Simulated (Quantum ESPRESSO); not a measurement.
# BaMn2As2: which magnetic order is lowest, part 2 of 2

Does BaMn2As2 prefer parallel or opposed moments, or none?

Quantum ESPRESSO 7.5; PBEsol; plane waves with GBRV 1.5 PBEsol potentials, no spin-orbit coupling.

So far, absolute magnetization (μB): step 2 (run 1 (ferro ++)) 8.14; step 3 (antiferromagnetic, Kohn–Sham states 34, start moments [0.0 …) 8.22.

## (4) Run 3, typed as no spin polarisation

Input file pw.in:

```
&CONTROL
  calculation = 'scf'
  prefix = 'pwscf'
  outdir = './tmp'
  pseudo_dir = './pseudo'
  disk_io = 'nowf'
/
&SYSTEM
  ibrav = 0
  nat = 5
  ntyp = 3
  ecutwfc = 40
  ecutrho = 280
  nbnd = 34
  occupations = 'smearing'
  smearing = 'fd'
  degauss = 0.00999582
/
&ELECTRONS
  conv_thr = 1d-08
  electron_maxstep = 150
  mixing_beta = 0.3
/
ATOMIC_SPECIES
Ba    137.3270 ba_pbesol_v1.uspp.F.UPF
Mn     54.9380 mn_pbesol_v1.5.uspp.F.UPF
As     74.9216 as_pbesol_v1.uspp.F.UPF
CELL_PARAMETERS bohr
  -4.0285932776    4.0285932776   12.6431852819
   4.0285932776   -4.0285932776   12.6431852819
   4.0285932776    4.0285932776  -12.6431852819
ATOMIC_POSITIONS crystal
Ba      0.0000000000    0.0000000000    0.0000000000
Mn      0.7500000000    0.2500000000    0.5000000000
Mn      0.2500000000    0.7500000000    0.5000000000
As      0.6380767200    0.6380767200    0.0000000000
As      0.3619232800    0.3619232800    0.0000000000
K_POINTS automatic
10 10 10 0 0 0
```

Started as:

```bash
$ OMP_NUM_THREADS=1 mpirun -n 4 pw.x -nk 4 -in pw.in > pw.out
```

Log:

```text
     [... lines left out ...]
Program PWSCF v.7.5 starts
     [... lines left out ...]
     number of atoms/cell      =            5
     [... lines left out ...]
     number of electrons       =        50.00
     number of Kohn-Sham states=           34
     kinetic-energy cutoff     =      40.0000  Ry
     charge density cutoff     =     280.0000  Ry
     scf convergence threshold =      1.0E-08
     [... lines left out ...]
     16 Sym. Ops., with inversion, found
     [... lines left out ...]
     number of k points=   102  Fermi-Dirac smearing, width (Ry)=  0.0100
     [... lines left out ...]
     iteration # 13     ecut=    40.00 Ry     beta= 0.30
     [... lines left out ...]
     the Fermi energy is     8.7640 ev
!    total energy              =    -572.33184524 Ry
     estimated scf accuracy    <          9.5E-09 Ry
     smearing contrib. (-TS)   =      -0.04011743 Ry
     [... lines left out ...]
     convergence has been achieved in  13 iterations
```

The job ended after 2.8 min (4 MPI ranks of Intel Xeon Platinum 8259CL at 2.50GHz (Skylake/Cascade Lake), shared host; peak memory 0.86 GiB).

Numbers from this step:

```
smearing term TS : 0.5458 eV
final state      : non-magnetic (no spin polarisation)
```

## (5) Energies of the orders

An order is kept where moments of 0.15 μB or more survive with the typed signs; meshes match where a doubled cell samples the same k points as the first cell.

Orders:

```
               start        final state  typed order kept  energy over the lowest (meV a seeded atom)  largest site moment (μB)  net moment (μB a cell of the first run)  mesh matched  CPU time (s)
            ferro ++      ferromagnetic               yes                                       323.1                     3.598                                    7.754           yes          1403
        antiferro +-  antiferromagnetic               yes                                           0                     3.681                                        0           yes          1478
no spin polarisation       non-magnetic                 -                                        1119                         0                                        0           yes         666.5
```

## (6) The lowest state again, with its states saved

Input file pw.in:

```
&CONTROL
  calculation = 'scf'
  prefix = 'pwscf'
  outdir = './tmp'
  pseudo_dir = './pseudo'
  disk_io = 'low'
/
&SYSTEM
  ibrav = 0
  celldm(1) = 8
  nat = 5
  ntyp = 4
  ecutwfc = 40
  ecutrho = 280
  nbnd = 38
  occupations = 'smearing'
  smearing = 'fd'
  degauss = 0.00999582
  nspin = 2
  starting_magnetization(1) = 0
  starting_magnetization(2) = 0.2333
  starting_magnetization(3) = -0.2333
  starting_magnetization(4) = 0
/
&ELECTRONS
  conv_thr = 1d-08
  electron_maxstep = 150
  mixing_beta = 0.3
/
ATOMIC_SPECIES
Ba    137.3270 ba_pbesol_v1.uspp.F.UPF
Mn1    54.9380 mn_pbesol_v1.5.uspp.F.UPF
Mn2    54.9380 mn_pbesol_v1.5.uspp.F.UPF
As     74.9216 as_pbesol_v1.uspp.F.UPF
CELL_PARAMETERS alat
  -0.5035741596993    0.5035741596993    1.5803981602362
   0.5035741596993   -0.5035741596993    1.5803981602362
   0.5035741596993    0.5035741596993   -1.5803981602362
ATOMIC_POSITIONS crystal
Ba      0.0000000000    0.0000000000    0.0000000000
Mn1     0.7500000000    0.2500000000    0.5000000000
Mn2     0.2500000000    0.7500000000    0.5000000000
As      0.6380767200    0.6380767200    0.0000000000
As      0.3619232800    0.3619232800    0.0000000000
K_POINTS automatic
10 10 10 0 0 0
```

Log:

```text
     [... lines left out ...]
Program PWSCF v.7.5 starts
     [... lines left out ...]
     number of atoms/cell      =            5
     [... lines left out ...]
     number of electrons       =        50.00
     number of Kohn-Sham states=           38
     kinetic-energy cutoff     =      40.0000  Ry
     charge density cutoff     =     280.0000  Ry
     scf convergence threshold =      1.0E-08
     [... lines left out ...]
      8 Sym. Ops. (no inversion) found
     [... lines left out ...]
     number of k points=   102  Fermi-Dirac smearing, width (Ry)=  0.0100
     [... lines left out ...]
     iteration # 14     ecut=    40.00 Ry     beta= 0.30
     [... lines left out ...]
     Magnetic moment per site  (integrated on atomic sphere of radius R)
     atom   1 (R=0.345)  charge=  8.0017  magn= -0.0000
     atom   2 (R=0.254)  charge= 13.2958  magn=  3.6814
     atom   3 (R=0.254)  charge= 13.2959  magn= -3.6814
     atom   4 (R=0.254)  charge=  3.0719  magn=  0.0000
     atom   5 (R=0.254)  charge=  3.0719  magn=  0.0000
     [... lines left out ...]
     the Fermi energy is     9.0862 ev
!    total energy              =    -572.49629193 Ry
     estimated scf accuracy    <          3.5E-09 Ry
     smearing contrib. (-TS)   =      -0.00445325 Ry
     [... lines left out ...]
     total magnetization       =     0.00 Bohr mag/cell
     absolute magnetization    =     8.22 Bohr mag/cell
     convergence has been achieved in  14 iterations
```

The job ended after 5.9 min (4 MPI ranks; peak memory 1.3 GiB).

This step gave:

```yaml
smearing_term_ts: 0.06059 eV
magnetization: 0 μB
absolute_magnetization: 8.225 μB
final_state: antiferromagnetic
largest_moment: 3.681 μB
```

## (7) Löwdin moments

projwfc.x projects the saved states on orthogonalised atomic orbitals of the pseudopotential files.

Log:

```text
[banner, memory and clock lines left out]
Program PROJWFC v.7.5 starts

     [... lines left out ...]
     IMPORTANT: XC functional enforced from input :
     Exchange-correlation= PBESOL
                           (   1   4  10   8   0   0   0)
     Any further DFT definition will be discarded
     Please, verify this is what you really want

     G-vector sticks info

     Check: negative core charge=   -0.000019

     negative rho (up, down):  4.445E-02 4.445E-02

     Gaussian broadening (read from input): ngauss,degauss=   0    0.010000

     Calling projwave ....

  Problem Sizes
  natomwfc =           47
  nbnd     =           38
  nkstot   =          204
  npwx     =         3548
  nkb      =           97

     Atomic states used for projection
     (read from pseudopotential files):

     state #   1: atom   1 (Ba ), wfc  1 (l=0 m= 1)
     state #   2: atom   1 (Ba ), wfc  2 (l=1 m= 1)
     state #   3: atom   1 (Ba ), wfc  2 (l=1 m= 2)
     state #   4: atom   1 (Ba ), wfc  2 (l=1 m= 3)
     state #   5: atom   1 (Ba ), wfc  3 (l=2 m= 1)
     state #   6: atom   1 (Ba ), wfc  3 (l=2 m= 2)
     state #   7: atom   1 (Ba ), wfc  3 (l=2 m= 3)
     state #   8: atom   1 (Ba ), wfc  3 (l=2 m= 4)
     state #   9: atom   1 (Ba ), wfc  3 (l=2 m= 5)
     state #  10: atom   1 (Ba ), wfc  4 (l=0 m= 1)
     state #  11: atom   1 (Ba ), wfc  5 (l=1 m= 1)
     state #  12: atom   1 (Ba ), wfc  5 (l=1 m= 2)
     state #  13: atom   1 (Ba ), wfc  5 (l=1 m= 3)
     state #  14: atom   2 (Mn1), wfc  1 (l=0 m= 1)
     state #  15: atom   2 (Mn1), wfc  2 (l=1 m= 1)
     state #  16: atom   2 (Mn1), wfc  2 (l=1 m= 2)
     state #  17: atom   2 (Mn1), wfc  2 (l=1 m= 3)
     state #  18: atom   2 (Mn1), wfc  3 (l=0 m= 1)
     state #  19: atom   2 (Mn1), wfc  4 (l=2 m= 1)
     state #  20: atom   2 (Mn1), wfc  4 (l=2 m= 2)
     state #  21: atom   2 (Mn1), wfc  4 (l=2 m= 3)
     state #  22: atom   2 (Mn1), wfc  4 (l=2 m= 4)
     state #  23: atom   2 (Mn1), wfc  4 (l=2 m= 5)
     state #  24: atom   2 (Mn1), wfc  5 (l=1 m= 1)
     state #  25: atom   2 (Mn1), wfc  5 (l=1 m= 2)
     state #  26: atom   2 (Mn1), wfc  5 (l=1 m= 3)
     state #  27: atom   3 (Mn2), wfc  1 (l=0 m= 1)
     state #  28: atom   3 (Mn2), wfc  2 (l=1 m= 1)
     state #  29: atom   3 (Mn2), wfc  2 (l=1 m= 2)
     state #  30: atom   3 (Mn2), wfc  2 (l=1 m= 3)
     state #  31: atom   3 (Mn2), wfc  3 (l=0 m= 1)
     state #  32: atom   3 (Mn2), wfc  4 (l=2 m= 1)
     state #  33: atom   3 (Mn2), wfc  4 (l=2 m= 2)
     state #  34: atom   3 (Mn2), wfc  4 (l=2 m= 3)
     state #  35: atom   3 (Mn2), wfc  4 (l=2 m= 4)
     state #  36: atom   3 (Mn2), wfc  4 (l=2 m= 5)
     state #  37: atom   3 (Mn2), wfc  5 (l=1 m= 1)
     state #  38: atom   3 (Mn2), wfc  5 (l=1 m= 2)
     state #  39: atom   3 (Mn2), wfc  5 (l=1 m= 3)
     state #  40: atom   4 (As ), wfc  1 (l=0 m= 1)
     state #  41: atom   4 (As ), wfc  2 (l=1 m= 1)
     state #  42: atom   4 (As ), wfc  2 (l=1 m= 2)
     state #  43: atom   4 (As ), wfc  2 (l=1 m= 3)
     state #  44: atom   5 (As ), wfc  1 (l=0 m= 1)
     state #  45: atom   5 (As ), wfc  2 (l=1 m= 1)
     state #  46: atom   5 (As ), wfc  2 (l=1 m= 2)
     state #  47: atom   5 (As ), wfc  2 (l=1 m= 3)

 [... projections of the bands left out ...]

Lowdin Charges:

     Atom #   1: total charge =  10.0562, s =  2.1514, p =  6.6574, d =  1.2474,
                 spin up      =   5.0281, s =  1.0757,
                 spin up      =   5.0281, p =  3.3287, pz=  1.1026, px=  1.1130, py=  1.1130,
                 spin up      =   5.0281, d =  0.6237, dz2=  0.0967, dxz=  0.1452, dyz=  0.1452, dx2-y2=  0.0834, dxy=  0.1532,
                 spin down    =   5.0281, s =  1.0757,
                 spin down    =   5.0281, p =  3.3287, pz=  1.1026, px=  1.1130, py=  1.1130,
                 spin down    =   5.0281, d =  0.6237, dz2=  0.0967, dxz=  0.1452, dyz=  0.1452, dx2-y2=  0.0834, dxy=  0.1532,
                 polarization =  -0.0000, s = -0.0000, p = -0.0000, d = -0.0000,
     Atom #   2: total charge =  15.1661, s =  2.4052, p =  7.2290, d =  5.5319,
                 spin up      =   9.6403, s =  1.2419,
                 spin up      =   9.6403, p =  3.6882, pz=  1.2237, px=  1.2322, py=  1.2322,
                 spin up      =   9.6403, d =  4.7102, dz2=  0.9561, dxz=  0.9396, dyz=  0.9396, dx2-y2=  0.9517, dxy=  0.9233,
                 spin down    =   5.5258, s =  1.1632,
                 spin down    =   5.5258, p =  3.5408, pz=  1.1748, px=  1.1830, py=  1.1830,
                 spin down    =   5.5258, d =  0.8217, dz2=  0.1205, dxz=  0.1758, dyz=  0.1758, dx2-y2=  0.1775, dxy=  0.1721,
                 polarization =   4.1145, s =  0.0787, p =  0.1474, d =  3.8885,
     Atom #   3: total charge =  15.1661, s =  2.4052, p =  7.2290, d =  5.5319,
                 spin up      =   5.5258, s =  1.1632,
                 spin up      =   5.5258, p =  3.5408, pz=  1.1748, px=  1.1830, py=  1.1830,
                 spin up      =   5.5258, d =  0.8217, dz2=  0.1205, dxz=  0.1758, dyz=  0.1758, dx2-y2=  0.1775, dxy=  0.1721,
                 spin down    =   9.6403, s =  1.2419,
                 spin down    =   9.6403, p =  3.6882, pz=  1.2237, px=  1.2322, py=  1.2322,
                 spin down    =   9.6403, d =  4.7102, dz2=  0.9561, dxz=  0.9396, dyz=  0.9396, dx2-y2=  0.9517, dxy=  0.9233,
                 polarization =  -4.1145, s = -0.0787, p = -0.1474, d = -3.8884,
     Atom #   4: total charge =   4.7662, s =  1.3546, p =  3.4117, d =  0.0000,
                 spin up      =   2.3831, s =  0.6773,
                 spin up      =   2.3831, p =  1.7058, pz=  0.5743, px=  0.5344, py=  0.5971,
                 spin up      =   2.3831, d =  0.0000, dz2=  0.0000, dxz=  0.0000, dyz=  0.0000, dx2-y2=  0.0000, dxy=  0.0000,
                 spin down    =   2.3831, s =  0.6773,
                 spin down    =   2.3831, p =  1.7058, pz=  0.5743, px=  0.5971, py=  0.5344,
                 spin down    =   2.3831, d =  0.0000, dz2=  0.0000, dxz=  0.0000, dyz=  0.0000, dx2-y2=  0.0000, dxy=  0.0000,
                 polarization =  -0.0000, s = -0.0000, p = -0.0000, d =  0.0000,
     Atom #   5: total charge =   4.7662, s =  1.3546, p =  3.4117, d =  0.0000,
                 spin up      =   2.3831, s =  0.6773,
                 spin up      =   2.3831, p =  1.7058, pz=  0.5743, px=  0.5971, py=  0.5344,
                 spin up      =   2.3831, d =  0.0000, dz2=  0.0000, dxz=  0.0000, dyz=  0.0000, dx2-y2=  0.0000, dxy=  0.0000,
                 spin down    =   2.3831, s =  0.6773,
                 spin down    =   2.3831, p =  1.7058, pz=  0.5743, px=  0.5344, py=  0.5971,
                 spin down    =   2.3831, d =  0.0000, dz2=  0.0000, dxz=  0.0000, dyz=  0.0000, dx2-y2=  0.0000, dxy=  0.0000,
                 polarization =  -0.0000, s = -0.0000, p = -0.0000, d =  0.0000,
     Spilling Parameter:   0.0016
```

It took 5.6 s on 4 MPI ranks; peak memory 0.42 GiB; 23 s of CPU time.

```
atom  moment in the sphere (μB)  Löwdin moment (μB)  Löwdin charge (e)
 Ba1                      0.000               0.000             10.056
 Mn2                      3.681               4.114             15.166
 Mn3                     -3.681              -4.114             15.166
 As4                      0.000               0.000              4.766
 As5                      0.000               0.000              4.766
```

## (8) What came out

| Property | Result |
| --- | --- |
| lowest state found | antiferromagnetic (from antiferro +-) |
| largest site moment | 3.68 μB |
| next state with moments | ferromagnetic, 323 meV a seeded atom higher |
| state without moments | 1119 meV a seeded atom higher |

**Reading.** The smearing terms TS of the orders run from 30 to 133 meV a seeded atom, so the differences would change at a smaller width: an order with a larger TS is lowered more by the smearing. The largest moment reads 3.68 μB in the sphere and 4.11 μB by Löwdin projection; a site moment hangs on how space is shared out. Only these 3 starts were compared; other wavevectors, canted and longer-period orders were not. A computed site moment is spin alone and hangs on the region that is counted: the program's spheres do not touch and miss the tail of the moment. Measured moments hold any orbital part as well, and belong to the order of the sample, which need not be the order of this run. Energies are free energies at an electronic temperature of 1580 K, which lowers moments and differences where the moments are itinerant.

Comparison with the measured values:

| quantity | measured | in the sphere | Löwdin |
| --- | --- | --- | --- |
| moment (Mn) (μB) | 3.88 | 3.68 (-5.1 %) | 4.11 (+6.0 %) |

Measured values from arxiv:1110.4969 (2011).

Verdict: For the moment, of the levels listed nearest comes in the sphere (-5.1 %) and farthest Löwdin (+6.0 %). No cell relaxation is part of this session.

[Logs and program files are shortened in this print: banners, set-up blocks, solver, clock and traceback lines can be left out without a mark of their own.]

[Logs are printed without paths, hosts, clocks, repeated set-up lines and the standing remarks that a program may print on its own settings, such as how far it seeks lower states.]

[Hosts, paths, dates, database ids (printed as entryN), source tags and the programs' standing remarks are cut or masked in the printed files.]

[Where a cell is said to come from a database of computed structures, the database is the Materials Project.]
